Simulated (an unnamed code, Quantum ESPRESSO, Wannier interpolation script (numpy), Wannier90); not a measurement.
# Spin Hall response of SnSb, part 2 of 2

Aim: the intrinsic spin Hall conductivity of SnSb and its change with filling.

unnamed code; PBE, plane waves, spinors with spin–orbit coupling; Wannier interpolation.

So far. Step 2 (The state with spin–orbit coupling): The run, held to time reversal, converged; its Fermi energy lies at 7.08 eV on this program's zero. Step 3 (Wannier functions): The run wrote the overlaps, projections and energies for the next step.

## Step 4: Interpolation on dense meshes

Level of this step: Wannier interpolation of PBE plane-wave DFT on spinors with spin-orbit coupling, PAW potentials; rigid bands, intrinsic parts (Wannier interpolation script (numpy)).

The spin Berry curvature peaks sharply where spin–orbit coupling splits states near the Fermi energy, so the sum is repeated on finer meshes, and a temperature smooths the occupation step.

A script picks the subspace from the projections, lowers the spread by a short descent, and takes spin and orbital operators from the orthonormalised projections. Pairs of states closer than 0.02 eV are damped in the spin and orbital sums (the key broadening serves the optics alone). Meshes are rounded to multiples of the Wannier mesh, and the results are averaged over the point group, which imposes its zeros and equalities. The tops of the windows are set anew from the energies on the Wannier mesh. 

File berry.in:

```
seed = w
model = projections
fermi_energy = 7.08142
temperature = 100
threads = 4
electrons = 9
meshes = 24 24 24  52 52 52  76 76 76
reduce_mesh = true
outer_window = -4.19 17.45
frozen_window = -4.19 9.52
subspace_iterations = 15
spread_steps = 150
start = atomic
broadening = 0.05
plane = -0.5 -0.0 -0.5  1 0 0  0 0 1
plane_points = 61
node_window = 0.2
node_mesh = 14
bands_file = bands.tsv
path = 0 0 0  0.5 0.5 0.5  0.70696881 0.29303119 0.5  0.5 -0.29303119 0.29303119  0.5 -0 -0  0 0 0
check_window = 1.5
```

Command:

```console
$ python berry.py berry.in
```

The log of the run:

```text
Wannier interpolation of Berry-phase quantities

 bands 50, functions 16, k-points 64 (4 4 4), neighbours 8
 states in the outer window: 24 to 28; frozen: 10 to 14
 subspace: Omega_I = 29.1096 A^2 after 15 iterations; least singular value of the projections 4.73e-01; spread descent 45 steps; share on the trial orbitals 0.9835
 total spread 36.3985 A^2
   n      centre (A)                     spread (A^2)
   1    0.0000    0.5474    4.0295     2.2221
   2    0.0000    0.5474    4.0295     2.2221
   3    0.0000    0.0430    2.7258     2.1132
   4    0.0000    0.0430    2.7258     2.1132
   5    0.0000    0.1947    3.7186     3.2048
   6    0.0000    0.1947    3.7186     3.2048
[...]
sums are averaged over 12 operations of the point group (6 with time reversal)
 Fermi level of the model for 9 electrons at 100 K: 6.9610 eV (-120 meV from the typed one)

 bands on the path within 1.5 eV of the Fermi level: miss against the run's own, r.m.s. 49.1 meV, largest 177 meV (395 levels)
 model ready after 3 s

 anomalous Hall conductivity at the Fermi level (S/cm)
   mesh            T = 0: yz          zx          xy    |  T: yz          zx          xy       seconds   points summed
   24   24   24          0.0         0.0         0.0  |         0.0         0.0         0.0       1.8     13824
   52   52   52          0.0         0.0         0.0  |         0.0         0.0         0.0       1.9     14784
   76   76   76          0.0         0.0         0.0  |         0.0         0.0         0.0       6.3     42880
 mesh 24 24 24: spin Hall z:xy x:yz y:zx     -27.6      17.0     178.1; orbital      87.0    -366.4    -299.6; Nernst   0.000   0.000   0.000
 mesh 52 52 52: spin Hall z:xy x:yz y:zx      -2.4      55.9     194.6; orbital      90.1    -342.4    -296.3; Nernst   0.000   0.000   0.000
 mesh 76 76 76: spin Hall z:xy x:yz y:zx       7.2      76.7     172.5; orbital      88.6    -338.4    -298.0; Nernst   0.000   0.000   0.000
 largest part removed by the averaging on the shifted mesh 24 24 24 (noise of model and mesh): ahc 3, shc 110, ohc 35

 at the Fermi level, T = 100 K: states below 9.000, density of states 1.109 /eV a cell
[...]
plasma energies xx yy zz (eV):    5.227    5.227    3.433
[...]
spin Hall conductivity ((hbar/e) S/cm); rows current, columns field
   x      -123.3        0.0        0.0
             0.0      123.3       76.7
             0.0     -172.5        0.0
   y         0.0      123.3      -76.7
           123.3        0.0        0.0
           172.5        0.0        0.0
   z         0.0        7.2        0.0
            -7.2        0.0        0.0
             0.0        0.0        0.0
 orbital (atom-centred) Hall conductivity ((hbar/e) S/cm); rows current, columns field
   x      -213.9        0.0        0.0
             0.0      213.9     -338.4
             0.0      298.0        0.0
   y         0.0      213.9      338.4
           213.9        0.0        0.0
          -298.0        0.0        0.0
   z         0.0       88.6        0.0
           -88.6        0.0        0.0
             0.0        0.0        0.0
 Berry curvature dipole D_ab:   0.0000   0.0422   0.0000  -0.0422   0.0000   0.0000   0.0000   0.0000   0.0000

[...]
curvature map on 61 x 61 points: largest |Omega| x y z (A^2)       24.9       23.2       45.3

 touching points of neighbouring bands within 0.2 eV: 1 found (1 s; the search isn't exhaustive)
    k (fractional)              lower band  E-EF (eV)  Chern number
  -0.2747  -0.2747  -0.0517        9      -0.166 line or unresolved

 done after 15 s
```

Elapsed: 15 s, on 4 threads of Arm Neoverse V1, shared host; peak memory 0.16 GiB.

Counting electrons on the dense mesh moves the Fermi energy by -120 meV from the typed one; the mesh and smearing of the self-consistent run and the miss of the model all enter. All sums of the script use the moved value.

The model follows the run's bands within 1.5 eV of the Fermi energy to 49 meV r.m.s. and 177 meV at worst, inside the 50 and 400 meV that were set as limits.

Wannier model against the run's bands. Electronic bands along the path, in eV, zero at the Fermi level of the self-consistent run; # counts the bands kept:

| point | #5 | #6 | #7 | #8 | #9 | #10 | #11 | #12 |
| --- | --- | --- | --- | --- | --- | --- | --- | --- |
| Γ | -1.23 | -1.23 | -0.33 | -0.33 | 1.08 | 1.08 | 1.44 | 1.44 |
| 0.47 of the way | -1.88 | -1.88 | -1.48 | -1.48 | 1.77 | 1.77 | 2.08 | 2.08 |
| T | -2.71 | -2.71 | -2.36 | -2.36 | 1.58 | 1.58 | 1.82 | 1.82 |
| 0.47 of the way | -2.75 | -2.70 | -1.49 | -1.44 | 1.39 | 1.41 | 2.47 | 2.49 |
| H2 | -3.26 | -3.25 | -0.04 | 0.05 | 1.64 | 1.68 | 3.86 | 4.03 |
| 0.47 of the way | -2.14 | -2.12 | 0.32 | 0.42 | 1.10 | 1.12 | 3.24 | 3.30 |
| H0 | -3.27 | -3.26 | 0.00 | 0.10 | 1.67 | 1.71 | 3.87 | 4.05 |
| 0.47 of the way | -2.49 | -2.44 | 1.28 | 1.71 | 1.98 | 2.34 | 2.59 | 2.66 |
| L | -1.24 | -1.24 | -0.91 | -0.91 | 2.44 | 2.44 | 3.20 | 3.20 |
| 0.47 of the way | -1.22 | -1.13 | -0.69 | -0.58 | 1.98 | 2.00 | 2.30 | 2.30 |
| Γ | -1.23 | -1.23 | -0.33 | -0.33 | 1.08 | 1.08 | 1.44 | 1.44 |

The same for DFT:

| point | #5 | #6 | #7 | #8 | #9 | #10 | #11 | #12 |
| --- | --- | --- | --- | --- | --- | --- | --- | --- |
| Γ | -1.23 | -1.23 | -0.33 | -0.33 | 1.08 | 1.08 | 1.44 | 1.44 |
| T | -2.71 | -2.71 | -2.36 | -2.36 | 1.58 | 1.58 | 1.81 | 1.81 |
| H2 | -3.34 | -3.32 | 0.02 | 0.13 | 1.72 | 1.76 | 3.68 | 3.85 |
| H0 | -3.34 | -3.32 | 0.02 | 0.13 | 1.72 | 1.76 | 3.68 | 3.85 |
| L | -1.25 | -1.25 | -0.91 | -0.91 | 2.44 | 2.44 | 2.88 | 2.88 |
| Γ | -1.23 | -1.23 | -0.33 | -0.33 | 1.08 | 1.08 | 1.44 | 1.44 |

On the meshes from coarse to fine the spin Hall component y:zx at 100 K reads 178, 195 and 172 (hbar/e) S/cm. The last step changes it by about 13 %, so the sum is not converged.

T = 100 K, mesh [76, 76, 76]. Spin Hall conductivity against shift of the Fermi energy, zero at the neutral filling; values in (hbar/e) S/cm:

```csv
shift of the Fermi energy (eV),z:xy,x:yz,y:zx
-1.50,366,226,322
-1.40,378,181,293
-1.30,372,153,240
-1.20,338,130,188
-1.10,225,111,182
-1.00,49.7,138,220
-0.90,92.9,134,188
-0.80,65.9,127,157
-0.65,12.5,226,247
-0.55,-48.6,246,246
-0.45,-109,229,228
-0.35,-111,199,206
-0.25,-77.6,158,192
-0.15,-41.7,116,206
-0.05,-18.1,64.6,195
0.00,7.2,76.7,172
0.05,0.4,34.4,164
0.15,25.7,23.3,131
0.25,51.8,12.2,102
0.35,76.4,-3.4,82.6
0.45,104,-4.4,65
0.55,144,-5.9,60.7
0.65,180,-8.6,55.7
0.80,236,-2.2,47.2
0.90,270,-14.4,42.5
1.00,305,-17.4,38.9
1.10,327,4.6,38.2
1.20,312,52.4,47.4
1.30,276,65.4,-43.7
1.40,257,55.9,-104
1.50,216,34,-129
```

Sign(Ω) log10(1 + |Ω|/Å²), Ω along z of the filled states over k along [1.0, 0.0, 0.0] and k along [0.0, 0.0, 1.0].

Ten even steps from '_' (-1.31) to '@' (1.31), each cell a mean:
```
======----==========----==++++====****++++++++++++**++++++==
====----==========------==++++++++****++++++++**++++++++====
----==========------------====++++**++++++++**++++++========
============----------::..====++++****++++**++==========----
========------------::::..====++++****++++**==========----==
====------------::::::..__====++++++++++++**======----======
--------------::::....__::--==++++++++++**++----============
----------::::::....____----==++++++++++++++++============--
::::::::::::....____..------==++++++++++++====------------::
==========--::::----------====++======++====================
============================++======++++++++++==============
++++++++++++++==========++++++==++++++++++++++++++++++++++++
++++++++++++++++++++==++++++==++++**********####**++++++++++
##************++++============++******%%@@@@%%%%############
**++++++++++++================++****@@@@%%%%######**********
++++++++++++****==--==========++**##@@%%%%####**************
++++++****++++++--============++++@@%%######************++++
++****++++++++++--====----====++++%%####************++++++++
****++++++++++==--====----====++++%%##**********++++++++++++
++++++++======--========--====++++************++++++++++****
++++========--========----========++******++++++++++****++++
++======--============----++++====++****++++++++++****++++++
```
Columns: k along [1.0, 0.0, 0.0] from -0.5 to 0.5; rows upwards: k along [0.0, 0.0, 1.0] from -0.5 to 0.5.

Touching points found near the Fermi energy:

| k1 | k2 | k3 | lower band of the model | E - EF (eV) | Chern number (0: line or unresolved) |
| --- | --- | --- | --- | --- | --- |
| -0.2747 | -0.2747 | -0.0517 | 9 | -0.166 | 0 |

## Step 5: Results

| Quantity | Value |
| --- | --- |
| spin Hall conductivity y:zx (spin:current,field) at 100 K | 172 (hbar/e) S/cm |
| Wannier functions | 16, miss along the path 49 meV r.m.s. near the Fermi energy |

**Reading.** The spin Hall conductivity y:zx is 172 (hbar/e) S/cm (in doubt, see below). Within ±1.0 eV this spin Hall component is largest in size, about 257, with the Fermi energy shifted by -0.60 eV; away from zero shift the mesh wasn't checked. In doubt: the spin Hall value (not converged in the mesh; on the coarsest mesh the averaging over the point group removed a part that isn't small against it). The curvature on the map reaches about 45 Å². Only the intrinsic part is computed; wherever there are carriers, scattering adds side-jump and skew parts of either sign. The cell comes from a database of computed structures and need not be a phase that has been made.

[Logs and program files are shortened in this print: banners, set-up blocks, solver, clock and traceback lines can be left out without a mark of their own.]

[Logs are printed without paths, hosts, clocks, repeated set-up lines and the standing remarks that a program may print on its own settings, such as how far it seeks lower states.]

[Hosts, paths, dates, database ids (printed as entryN), source tags and the programs' standing remarks are cut or masked in the printed files.]

[Where a cell is said to come from a database of computed structures, the database is the Materials Project.]

[Lattice constants of own cells that a recipe calls measured were typed without a cited source.]

[This study's Quantum ESPRESSO runs used version 7.5.]
